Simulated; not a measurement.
# TiC (Fm-3m): optical mode 1 T1u, moving along [-110] against strain, fitted and tested on a withheld row

The database entry behind the starting cell differs from later determinations by our own check (0.1 to 0.3 % short, probably kX units), so it need not match the best structure at ambient conditions.

System: TiC (Fm-3m), 1 C and 1 Ti in the cell. From the study “TiC (Fm-3m) under uniaxial strain along [110]”.

Method: DFT LDA, scalar-relativistic, plane waves, PAW; PAW set soft_1. Settings shared by all rows: cutoff 420 eV. These are harmonic frequencies at zero temperature: anharmonic shifts, linewidths and thermal expansion are left out. The PAW files were made for PBE; the program adapts parts of them to the functional of the run, but their partial waves stay those of PBE, an approximation that was not tested in this session. Only the zone centre was solved, so an instability at another wavevector cannot show here.

Optical modes are counted from below at rest and tracked from member to member by their patterns, and modes that stay within 0.3 cm⁻¹ of each other stand once; labels, where given, are those at rest; the edges not held and the atoms are relaxed in each cell; all runs use 16×16×16 k points and Methfessel-Paxton smearing of 0.2 eV.

The table, with one value held back:

| strain (%) | optical mode 1 T1u, moving along [-110] (cm⁻¹) |
| --- | --- |
| -4 | ? |
| -3 | 609.6 |
| -2 | 592.2 |
| -1 | 573.7 |
| 0 | 554.9 |
| 1 | 536.7 |
| 2 | 520.0 |
| 3 | 504.4 |
| 4 | 488.6 |

**Question.** Choose a law, fit it, and give the withheld optical mode 1 T1u, moving along [-110] (strain = -4 %).

**Law.** A mode that keeps its pattern shifts smoothly with strain, linearly at first; a cubic holds the slope and its change. In symbols, ω = c0 + c1 x + c2 x² + c3 x³, x in %, with optical mode 1 T1u, moving along [-110] in cm⁻¹.

**Fit.** Least squares on 8 rows gives c0 = 555.154, c1 = -18.194, c2 = 0.18203 and c3 = 0.056818.

| strain (%) | computed | fit | computed − fit |
| --- | --- | --- | --- |
| -3 | 609.6 | 609.84 | -0.24 |
| -2 | 592.2 | 591.82 | 0.38 |
| -1 | 573.7 | 573.47 | 0.23 |
| 0 | 554.9 | 555.15 | -0.25 |
| 1 | 536.7 | 537.20 | -0.50 |
| 2 | 520.0 | 519.95 | 0.05 |
| 3 | 504.4 | 503.74 | 0.66 |
| 4 | 488.6 | 488.93 | -0.33 |

At zero strain the mode shifts by -18.2 cm⁻¹, or -3.28 %, for each percent of strain.

**Prediction.** At strain = -4 % the law predicts 627.21 cm⁻¹. The computed value is 624.9 cm⁻¹, 2.31 below the prediction (0.4 % of it). The row lies beyond the fitted rows, so this is an extrapolation. The miss is 6.2 times the rms residual of the fit, 0.37.

So the prediction fails: the law follows the fitted rows but not this one.

Wall times in the study that this comes from, which may hold more runs than are used here (LDA, TiC, 2 atoms, cutoff 420 eV), all on 4 threads of AMD EPYC (Zen 3), shared host:

| run | k-mesh | runs | wall time |
| --- | --- | --- | --- |
| cell relaxation | 8×8×8 | 1 | 3 s |
| cell relaxation | 16×16×16 | 10 | 4 to 32 s each |
| DFPT phonons | 16×16×16 | 9 | 15 to 61 s each |

[Hosts, paths, dates, database ids (printed as entryN), source tags and the programs' standing remarks are cut or masked in the printed files.]
